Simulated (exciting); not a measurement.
# RbAlF4: the F K edge from the Bethe–Salpeter equation

Wanted: the near-edge spectrum and the bound core excitons at the F K edge of RbAlF4.

Calculated with exciting sodium; X-ray absorption, core-level Bethe-Salpeter equation, exchange and statically screened direct term, Tamm-Dancoff, all-electron LAPW+lo LDA.

## 1. The structure

The structure is tetragonal, space group P4/mmm (No. 123). Conventional cell: a = 3.659 Å, b = 3.659 Å, c = 6.306 Å, α = 90.00°, β = 90.00°, γ = 90.00°. Nearest to Rb lie 16 F at 2.94 to 3.65 Å and 4 Rb at 3.66 Å. Nearest to Al lie 6 F at 1.75 to 1.83 Å. F has 1 Al at 1.75 Å and 4 Rb at 2.94 Å nearest. F has 2 Al at 1.83 Å and 4 Rb at 3.65 Å nearest. Farther neighbours and most contacts between anions are not listed.

As a file:

```xyz
6
Lattice="3.6586 0.0000 0.0000 0.0000 3.6586 0.0000 0.0000 0.0000 6.3061" Properties=species:S:1:pos:R:3 pbc="T T T"
Rb    1.8293    1.8293    3.1530
Al    0.0000    0.0000    0.0000
F     0.0000    0.0000    4.5593
F     0.0000    0.0000    1.7468
F     0.0000    1.8293    0.0000
F     1.8293    0.0000    0.0000
```

Differences between curves are given as r.m.s. difference over r.m.s. height.

## 2. Ground state

The species files are the program's own, with muffin-tin radii set in the input.

File input.xml:

```
<input>
  <title>RbAlF4</title>
  <structure speciespath="." autormt="false" epslat="1.0e-5">
    <crystal>
      <basevect>6.9137519983 0.0000000000 0.0000000000</basevect>
      <basevect>0.0000000000 6.9137519983 0.0000000000</basevect>
      <basevect>0.0000000000 0.0000000000 11.9168019123</basevect>
    </crystal>
    <species speciesfile="Rb.xml" rmt="2.042">
      <atom coord="0.5000000000 0.5000000000 0.5000000000"/>
    </species>
    <species speciesfile="Al.xml" rmt="1.856">
      <atom coord="0.0000000000 0.0000000000 0.0000000000"/>
    </species>
    <species speciesfile="F.xml" rmt="1.346">
      <atom coord="0.0000000000 0.0000000000 0.7230000000"/>
      <atom coord="0.0000000000 0.0000000000 0.2770000000"/>
      <atom coord="0.0000000000 0.5000000000 0.0000000000"/>
      <atom coord="0.5000000000 0.0000000000 0.0000000000"/>
    </species>
  </structure>
  <groundstate do="fromscratch" xctype="LDA_PW" ngridk="4 4 3" rgkmax="7" gmaxvr="14" nempty="8" swidth="0.001" maxscl="100" epsengy="1e-5"/>
</input>
```

Launch:

```
$ OMP_NUM_THREADS=1 mpirun -n 2 exciting
```

Numbers of over 12 decimals in the logs are rounded to 6 here.

The program printed:

```text
EXCITING SODIUM started
********************************************************************************
* Ground-state run starting from atomic densities                              *
********************************************************************************
+ Starting initialization                                                      +
[... lattice and species ...]
 Spin treatment                             :    spin-unpolarised
 Number of Bravais lattice symmetries       :      16
[...]
+ Self-consistent loop stopped                                                 +
 STATE.OUT is written
********************************************************************************
* Groundstate module stopped                                                   *
********************************************************************************
 Total time spent (seconds)                 :       753.35
- CAUTION! Warnings have been written in file WARNING.OUT !                    -
| EXCITING SODIUM stopped                                                      =
[key lines of the parts left out:]
Total energy                               :     -3617.71169443
Fermi energy                               :         0.13090455
```

Elapsed: 13 min, on 2 MPI ranks of Intel Xeon at 2.50GHz (Skylake/Cascade Lake), shared host.

The warnings file holds hints only, no warning.

The mesh shows a gap of 6.79 eV. Core levels (Dirac, from the valence top):

| atom | level | energy (eV) |
| --- | --- | --- |
| Rb | 2s1/2 | -1995.0 |
| Rb | 2p1/2 | -1810.1 |
| Rb | 2p3/2 | -1749.5 |
| Rb | 3s1/2 | -287.4 |
| Rb | 3p1/2 | -221.2 |
| Rb | 3p3/2 | -212.0 |
| Rb | 3d3/2 | -95.6 |
| Rb | 3d5/2 | -94.1 |
| Al | 1s1/2 | -1495.1 |
| Al | 2s1/2 | -98.4 |
| F | 1s1/2 | -646.6 |

## 3. A richer basis for the empty states

Each species file gets more local orbitals, built from u and its energy derivative at 0.15 Ha and u at 0.9 Ha.

input.xml is that of step 2.

File SPECIES.xml, added lines:

```
<lo l="L">  <!-- L = 0, 1, 2 -->
  <wf matchingOrder="0" trialEnergy="0.1500" searchE="false"/>
  <wf matchingOrder="1" trialEnergy="0.1500" searchE="false"/>
  <wf matchingOrder="0" trialEnergy="0.9000" searchE="false"/>
</lo>
```

Launch:

```
$ OMP_NUM_THREADS=1 mpirun -n 2 exciting
```

The program printed:

```text
EXCITING SODIUM started
********************************************************************************
* Ground-state run starting from atomic densities                              *
********************************************************************************
+ Starting initialization                                                      +
[... lattice and species ...]
 Spin treatment                             :    spin-unpolarised
 Number of Bravais lattice symmetries       :      16
[...]
+ Self-consistent loop stopped                                                 +
 STATE.OUT is written
********************************************************************************
* Groundstate module stopped                                                   *
********************************************************************************
 Total time spent (seconds)                 :       972.33
- CAUTION! Warnings have been written in file WARNING.OUT !                    -
| EXCITING SODIUM stopped                                                      =
[key lines of the parts left out:]
Total energy                               :     -3617.71261946
Fermi energy                               :         0.13113988
```

Run time: 16 min. Hardware: 2 MPI ranks.

Against the first ground state the total energy moves by -4 meV an atom and the gap by 0.00 eV.

## 4. Screening, kernels and BSE for F atom 5

The absorber has 2 Al at 1.83 Å (linear, site symmetry mmm).

Edit input.xml of step 3 so:

```diff
@@ -21,3 +21,20 @@
   </structure>
-  <groundstate do="fromscratch" xctype="LDA_PW" ngridk="4 4 3" rgkmax="7" gmaxvr="14" nempty="8" swidth="0.001" maxscl="100" epsengy="1e-5"/>
+  <groundstate do="skip" xctype="LDA_PW" ngridk="4 4 3" rgkmax="7" gmaxvr="14" nempty="8" swidth="0.001" maxscl="100" epsengy="1e-5"/>
+  <xs xstype="BSE" ngridk="4 4 2" ngridq="4 4 2" vkloff="0.097 0.273 0.493" rgkmax="7" nempty="39" gqmax="3" lmaxapwwf="5" lmaxemat="2" broad="0.01654" tevout="true">
+    <energywindow intv="23.599 25.216" points="439"/>
+    <screening screentype="full" nempty="62"/>
+    <BSE xas="true" xasspecies="3" xasatom="3" xasedge="K" bsetype="singlet" nstlxas="1 35"/>
+    <qpointset>
+      <qpoint>0 0 0</qpoint>
+    </qpointset>
+    <plan>
+      <doonly task="xsgeneigvec"/>
+      <doonly task="writepmatxs"/>
+      <doonly task="scrgeneigvec"/>
+      <doonly task="scrwritepmat"/>
+      <doonly task="screen"/>
+      <doonly task="scrcoulint"/>
+      <doonly task="exccoulint"/>
+    </plan>
+  </xs>
 </input>
```

File input.xml for the last start (plan only):

```
  <plan>
    <doonly task="bse"/>
  </plan>
```

Launch:

```
$ OMP_NUM_THREADS=1 mpirun -n 2 exciting
$ OMP_NUM_THREADS=2 exciting
```

The program printed:

```text
| EXCITING SODIUM started for task xsgeneigvec ( 301)                          =
One-shot GS runs for BSE calculations
One-shot GS runs for k+qmt/2 grids
Info(xsgeneigvec): Generating eigenvectors for Q-point      1
Info(xsgeneigvec): Generation of eigenvectors finished
| EXCITING SODIUM started for task writepmatxs ( 320)                          =
Info(writepmatxs): Momentum matrix elements finished
| EXCITING SODIUM started for task scrgeneigvec ( 401)                         =
One-shot GS runs for BSE calculations
One-shot GS runs for k+qmt/2 grids
[...]
Info(setup_bse_block): Setting up RR part of hamiltonian
Info(setup_bse_block): Singlet spin state
Info(bse): Diagonalizing RR Hamiltonian (TDA)
Info(bse): Invoking Lapack routine ZHEEVR
      2240 eigen solutions found in the interval:
         i1=       1 i2=    2240
Info(bse): Writing excition energies and oscillator strengths to text file.
Info(makespectrum_dist): Making spectrum using formula for coupling with time reversed AR basis.
Info(makespectrum_dist): Using formalism for vanishing momentum transfer.
Info(writederived): Writing quantities derived from the macroscopic dielectric function.
Info(bselauncher): Spectrum finished for iqmt=  1
Info(bselauncher): All done for BSE type singlet
```

The job ended after 57 min (2 MPI ranks).

Wall time by task: xsgeneigvec 1.8 min, writepmatxs 25 s, scrgeneigvec 1.7 min, scrwritepmat 21 s, screen 14 min, scrcoulint 20 min, exccoulint 19 min, bse 26 s.

The F K spectrum of F atom 5 (energy from the Kohn–Sham onset, core level to the lowest empty state found on the meshes used, 654.16 eV; the ground-state mesh sets it, and the shifted mesh has its lowest transition 0.54 eV above it; Im ε scaled to the maximum of the singlet run; cut below the end of the band set):

| E (eV) | isotropic | ε ⊥ c | ε ∥ c |
| --- | --- | --- | --- |
| -5.0 | 0.02 | 0.02 | 0.02 |
| -4.5 | 0.02 | 0.02 | 0.02 |
| -4.0 | 0.03 | 0.03 | 0.02 |
| -3.5 | 0.03 | 0.04 | 0.03 |
| -3.0 | 0.04 | 0.05 | 0.04 |
| -2.5 | 0.06 | 0.06 | 0.05 |
| -2.0 | 0.09 | 0.09 | 0.08 |
| -1.5 | 0.14 | 0.14 | 0.15 |
| -1.0 | 0.30 | 0.29 | 0.33 |
| -0.5 | 0.63 | 0.69 | 0.50 |
| 0.0 | 0.81 | 0.88 | 0.69 |
| 0.5 | 0.88 | 0.82 | 0.99 |
| 1.0 | 0.85 | 0.81 | 0.92 |
| 1.5 | 0.65 | 0.72 | 0.51 |
| 2.0 | 0.60 | 0.75 | 0.29 |
| 2.5 | 0.63 | 0.83 | 0.21 |
| 3.0 | 0.60 | 0.79 | 0.21 |
| 3.5 | 0.61 | 0.78 | 0.26 |
| 4.0 | 0.55 | 0.70 | 0.25 |
| 4.5 | 0.45 | 0.56 | 0.23 |
| 5.0 | 0.39 | 0.45 | 0.27 |
| 5.5 | 0.45 | 0.53 | 0.28 |
| 6.0 | 0.53 | 0.64 | 0.32 |
| 6.5 | 0.46 | 0.41 | 0.55 |
| 7.0 | 0.50 | 0.34 | 0.80 |
| 7.5 | 0.41 | 0.33 | 0.58 |
| 8.0 | 0.34 | 0.27 | 0.48 |
| 8.5 | 0.33 | 0.24 | 0.53 |
| 9.0 | 0.24 | 0.17 | 0.37 |
| 9.5 | 0.16 | 0.13 | 0.23 |
| 10.0 | 0.14 | 0.11 | 0.20 |
| 10.5 | 0.12 | 0.09 | 0.16 |
| 11.0 | 0.09 | 0.08 | 0.12 |
| 11.5 | 0.10 | 0.09 | 0.12 |
| 12.0 | 0.11 | 0.10 | 0.14 |
| 12.5 | 0.09 | 0.08 | 0.12 |
| 13.0 | 0.08 | 0.07 | 0.10 |
| 13.5 | 0.08 | 0.07 | 0.10 |
| 14.0 | 0.08 | 0.07 | 0.10 |
| 14.5 | 0.06 | 0.06 | 0.07 |
| 15.0 | 0.06 | 0.06 | 0.05 |
| 15.5 | 0.07 | 0.08 | 0.04 |
| 16.0 | 0.08 | 0.10 | 0.04 |
| 16.5 | 0.09 | 0.11 | 0.06 |
| 17.0 | 0.11 | 0.13 | 0.09 |
| 17.5 | 0.13 | 0.14 | 0.10 |
| 18.0 | 0.15 | 0.17 | 0.11 |
| 18.5 | 0.17 | 0.20 | 0.10 |
| 19.0 | 0.15 | 0.18 | 0.11 |
| 19.5 | 0.17 | 0.18 | 0.13 |
| 20.0 | 0.19 | 0.23 | 0.12 |
| 20.5 | 0.17 | 0.20 | 0.12 |

Maxima (height): 0.5 eV (0.88), 2.4 eV (0.63), 3.3 eV (0.63), 5.9 eV (0.54), 7.0 eV (0.50), 18.5 eV (0.17) and 20.2 eV (0.20).

The Hamiltonian has 2240 rows. The lowest groups of eigenvalues and the brightest ones, on the scale above (the program counts from the shifted mesh's onset, 0.54 eV higher). Core spinors bring spin-forbidden partners, so dark means forbidden by spin or by symmetry, and the shifted mesh splits states that symmetry would keep together:

| energy (eV) | states within 10 meV | relative strength |
| --- | --- | --- |
| -1.805 | 2 | 1.1e-4 |
| -0.737 | 2 | 0.36 |
| -0.492 | 2 | 0.38 |
| -0.277 | 1 | dark |
| -0.263 | 1 | 1.00 |
| -0.141 | 2 | 0.22 |
| -0.079 | 2 | 0.62 |
| 0.371 | 2 | 0.67 |
| 0.465 | 1 | 0.52 |
| 0.987 | 2 | 0.39 |
| 3.368 | 2 | 0.43 |

## 5. Screening, kernels and BSE for F atom 3

The absorber has 1 Al at 1.75 Å (terminal, site symmetry 4mm). The screening of the first site is kept.

Edit input.xml of step 4 so:

```diff
@@ -23,5 +23,5 @@
   <xs xstype="BSE" ngridk="4 4 2" ngridq="4 4 2" vkloff="0.097 0.273 0.493" rgkmax="7" nempty="39" gqmax="3" lmaxapwwf="5" lmaxemat="2" broad="0.01654" tevout="true">
-    <energywindow intv="23.599 25.216" points="439"/>
+    <energywindow intv="23.569 25.186" points="439"/>
     <screening screentype="full" nempty="62"/>
-    <BSE xas="true" xasspecies="3" xasatom="3" xasedge="K" bsetype="singlet" nstlxas="1 35"/>
+    <BSE xas="true" xasspecies="3" xasatom="1" xasedge="K" bsetype="singlet" nstlxas="1 35"/>
     <qpointset>
@@ -30,7 +30,3 @@
     <plan>
-      <doonly task="xsgeneigvec"/>
       <doonly task="writepmatxs"/>
-      <doonly task="scrgeneigvec"/>
-      <doonly task="scrwritepmat"/>
-      <doonly task="screen"/>
       <doonly task="scrcoulint"/>
```

File input.xml for the last start (plan only):

```
  <plan>
    <doonly task="bse"/>
  </plan>
```

The program printed:

```text
| EXCITING SODIUM started for task writepmatxs ( 320)                          =
Info(writepmatxs): Momentum matrix elements finished
| EXCITING SODIUM started for task scrcoulint ( 440)                           =
Info(scrcoulintlauncher): Setting up screened Coulomb interaction matrix W.
Info(scrcoulintlauncher): Using momentum transfer vectors from list :   1 to  1
Info(scrcoulintlauncher): Calculating screened Coulomb interaction matrix W
Info(scrcoulintlauncher): Momentum transfer list index: iqmt=  1
[...]
Info(setup_bse_block): Setting up RR part of hamiltonian
Info(setup_bse_block): Singlet spin state
Info(bse): Diagonalizing RR Hamiltonian (TDA)
Info(bse): Invoking Lapack routine ZHEEVR
      2240 eigen solutions found in the interval:
         i1=       1 i2=    2240
Info(bse): Writing excition energies and oscillator strengths to text file.
Info(makespectrum_dist): Making spectrum using formula for coupling with time reversed AR basis.
Info(makespectrum_dist): Using formalism for vanishing momentum transfer.
Info(writederived): Writing quantities derived from the macroscopic dielectric function.
Info(bselauncher): Spectrum finished for iqmt=  1
Info(bselauncher): All done for BSE type singlet
```

Wall time 38 min (2 MPI ranks).

The F K spectrum of F atom 3 (energy from the Kohn–Sham onset, core level to the lowest empty state found on the meshes used, 653.35 eV; the ground-state mesh sets it, and the shifted mesh has its lowest transition 0.54 eV above it; Im ε scaled to the maximum of the singlet run; cut below the end of the band set):

| E (eV) | isotropic | ε ⊥ c | ε ∥ c |
| --- | --- | --- | --- |
| -4.5 | 0.02 | 0.02 | 0.02 |
| -4.0 | 0.03 | 0.03 | 0.03 |
| -3.5 | 0.04 | 0.04 | 0.04 |
| -3.0 | 0.05 | 0.05 | 0.05 |
| -2.5 | 0.07 | 0.07 | 0.07 |
| -2.0 | 0.11 | 0.11 | 0.12 |
| -1.5 | 0.20 | 0.20 | 0.19 |
| -1.0 | 0.44 | 0.47 | 0.37 |
| -0.5 | 0.93 | 1.10 | 0.59 |
| 0.0 | 0.94 | 0.95 | 0.90 |
| 0.5 | 0.80 | 0.68 | 1.02 |
| 1.0 | 0.67 | 0.68 | 0.66 |
| 1.5 | 0.67 | 0.62 | 0.77 |
| 2.0 | 0.66 | 0.48 | 1.01 |
| 2.5 | 0.57 | 0.43 | 0.85 |
| 3.0 | 0.52 | 0.46 | 0.64 |
| 3.5 | 0.39 | 0.39 | 0.40 |
| 4.0 | 0.31 | 0.28 | 0.38 |
| 4.5 | 0.30 | 0.26 | 0.39 |
| 5.0 | 0.28 | 0.25 | 0.34 |
| 5.5 | 0.28 | 0.24 | 0.36 |
| 6.0 | 0.38 | 0.33 | 0.48 |
| 6.5 | 0.41 | 0.36 | 0.52 |
| 7.0 | 0.34 | 0.35 | 0.32 |
| 7.5 | 0.28 | 0.32 | 0.20 |
| 8.0 | 0.25 | 0.28 | 0.20 |
| 8.5 | 0.24 | 0.26 | 0.22 |
| 9.0 | 0.19 | 0.19 | 0.20 |
| 9.5 | 0.18 | 0.17 | 0.21 |
| 10.0 | 0.18 | 0.17 | 0.22 |
| 10.5 | 0.17 | 0.15 | 0.22 |
| 11.0 | 0.16 | 0.13 | 0.21 |
| 11.5 | 0.14 | 0.12 | 0.17 |
| 12.0 | 0.13 | 0.11 | 0.15 |
| 12.5 | 0.12 | 0.11 | 0.14 |
| 13.0 | 0.13 | 0.11 | 0.16 |
| 13.5 | 0.16 | 0.15 | 0.19 |
| 14.0 | 0.18 | 0.20 | 0.14 |
| 14.5 | 0.19 | 0.23 | 0.12 |
| 15.0 | 0.18 | 0.22 | 0.11 |
| 15.5 | 0.13 | 0.15 | 0.09 |
| 16.0 | 0.11 | 0.13 | 0.07 |
| 16.5 | 0.10 | 0.11 | 0.07 |
| 17.0 | 0.10 | 0.10 | 0.09 |
| 17.5 | 0.10 | 0.10 | 0.10 |
| 18.0 | 0.10 | 0.10 | 0.10 |
| 18.5 | 0.12 | 0.12 | 0.11 |
| 19.0 | 0.16 | 0.17 | 0.13 |
| 19.5 | 0.19 | 0.22 | 0.11 |
| 20.0 | 0.18 | 0.22 | 0.12 |
| 20.5 | 0.15 | 0.17 | 0.11 |

Maxima (height): -0.3 eV (1.00), 1.7 eV (0.68), 6.3 eV (0.43), 14.7 eV (0.20) and 19.7 eV (0.19).

The Hamiltonian has 2240 rows. The lowest groups of eigenvalues and the brightest ones, on the scale above (the program counts from the shifted mesh's onset, 0.54 eV higher). Core spinors bring spin-forbidden partners, so dark means forbidden by spin or by symmetry, and the shifted mesh splits states that symmetry would keep together:

| energy (eV) | states within 10 meV | relative strength |
| --- | --- | --- |
| -1.752 | 2 | 0.024 |
| -0.722 | 2 | 0.25 |
| -0.558 | 1 | dark |
| -0.546 | 1 | 0.57 |
| -0.408 | 1 | dark |
| -0.387 | 1 | 1.00 |
| -0.189 | 2 | 0.40 |
| 0.167 | 2 | 0.30 |
| 0.379 | 2 | 0.42 |
| 1.098 | 2 | 0.29 |

## 6. Independent particles

Edit input.xml of step 5 so:

```diff
@@ -25,3 +25,3 @@
     <screening screentype="full" nempty="62"/>
-    <BSE xas="true" xasspecies="3" xasatom="1" xasedge="K" bsetype="singlet" nstlxas="1 35"/>
+    <BSE xas="true" xasspecies="3" xasatom="1" xasedge="K" bsetype="IP" nstlxas="1 35"/>
     <qpointset>
@@ -30,5 +30,3 @@
     <plan>
-      <doonly task="writepmatxs"/>
-      <doonly task="scrcoulint"/>
-      <doonly task="exccoulint"/>
+      <doonly task="bse"/>
     </plan>
```

Launch:

```
$ OMP_NUM_THREADS=2 exciting
```

The program printed:

```text
| EXCITING SODIUM started for task bse ( 445)                                  =
Info(bselauncher): Init time:    2.178526
Info(bselauncher): Setting up and diagonalizing BSE Hamiltonian.
Info(bselauncher): Using momentum transfer vectors from list :   1 to  1
Info(bselauncher): Distributing qmt-points over   1 processes.
Info(bselauncher): BSE type: IP
Info(bselauncher): Momentum transfer list index: iqmt=  1
Info(bselauncher): Momentum transfer: vqmtl=   0.000   0.000   0.000
Info(bse): Inspecting occupations...
Info(setranges_modxs): Number of non-reduced k-points:       32
[...]
highest unoccupied state:  58
  Opening gap with a scissor of:      0.000/H      0.000/eV
Info(select_transitions): Number of participating transitions:    2240
Info(bse): Selecting transitions...
Info(bse):bsegap (eV):   653.886653
Info(bse): IP requested, nothing much to do
Info(bse): Writing excition energies and oscillator strengths to text file.
Info(makespectrum_dist): Making spectrum using formula for coupling with time reversed AR basis.
Info(makespectrum_dist): Using formalism for vanishing momentum transfer.
Info(writederived): Writing quantities derived from the macroscopic dielectric function.
Info(bselauncher): Spectrum finished for iqmt=  1
Info(bselauncher): All done for BSE type IP
```

The job ended after 4.5 s (2 threads).

Maxima (height): 5.3 eV (0.49), 6.3 eV (0.49), 10.6 eV (0.58) and 16.6 eV (0.28). Against the singlet run the r.m.s. difference is 87 %. Moving the earlier curve by +4.9 eV leaves 49 %. The highest maximum lies at 10.6 eV (0.58), against -0.3 eV (1.00).

## 7. Exchange alone

Edit input.xml of step 6 so:

```diff
@@ -25,3 +25,3 @@
     <screening screentype="full" nempty="62"/>
-    <BSE xas="true" xasspecies="3" xasatom="1" xasedge="K" bsetype="IP" nstlxas="1 35"/>
+    <BSE xas="true" xasspecies="3" xasatom="1" xasedge="K" bsetype="RPA" nstlxas="1 35"/>
     <qpointset>
```

Launch:

```
$ OMP_NUM_THREADS=2 exciting
```

The program printed:

```text
| EXCITING SODIUM started for task bse ( 445)                                  =
Info(bselauncher): Init time:    2.411870
Info(bselauncher): Setting up and diagonalizing BSE Hamiltonian.
Info(bselauncher): Using momentum transfer vectors from list :   1 to  1
Info(bselauncher): Distributing qmt-points over   1 processes.
Info(bselauncher): BSE type: RPA
Info(bselauncher): Momentum transfer list index: iqmt=  1
Info(bselauncher): Momentum transfer: vqmtl=   0.000   0.000   0.000
Info(bse): Inspecting occupations...
Info(setranges_modxs): Number of non-reduced k-points:       32
[...]
Info(setup_bse_block): Setting up RR part of hamiltonian
Info(setup_bse_block): Using RPA approximation
Info(bse): Diagonalizing RR Hamiltonian (TDA)
Info(bse): Invoking Lapack routine ZHEEVR
      2240 eigen solutions found in the interval:
         i1=       1 i2=    2240
Info(bse): Writing excition energies and oscillator strengths to text file.
Info(makespectrum_dist): Making spectrum using formula for coupling with time reversed AR basis.
Info(makespectrum_dist): Using formalism for vanishing momentum transfer.
Info(writederived): Writing quantities derived from the macroscopic dielectric function.
Info(bselauncher): Spectrum finished for iqmt=  1
Info(bselauncher): All done for BSE type RPA
```

Run time: 40 s. Hardware: 2 threads.

Maxima (height): 5.4 eV (0.48), 6.3 eV (0.49), 10.6 eV (0.58) and 16.6 eV (0.28). Against the independent-particle run the r.m.s. difference is 2 %.

(Continued in part 2 of 2.)

[Banner, clock and machine lines of the logs are left out without a mark of their own.]

[Logs are printed without paths, hosts, clocks, repeated set-up lines and the standing remarks that a program may print on its own settings, such as how far it seeks lower states.]

[Hosts, paths, dates, database ids (printed as entryN), source tags and the programs' standing remarks are cut or masked in the printed files.]
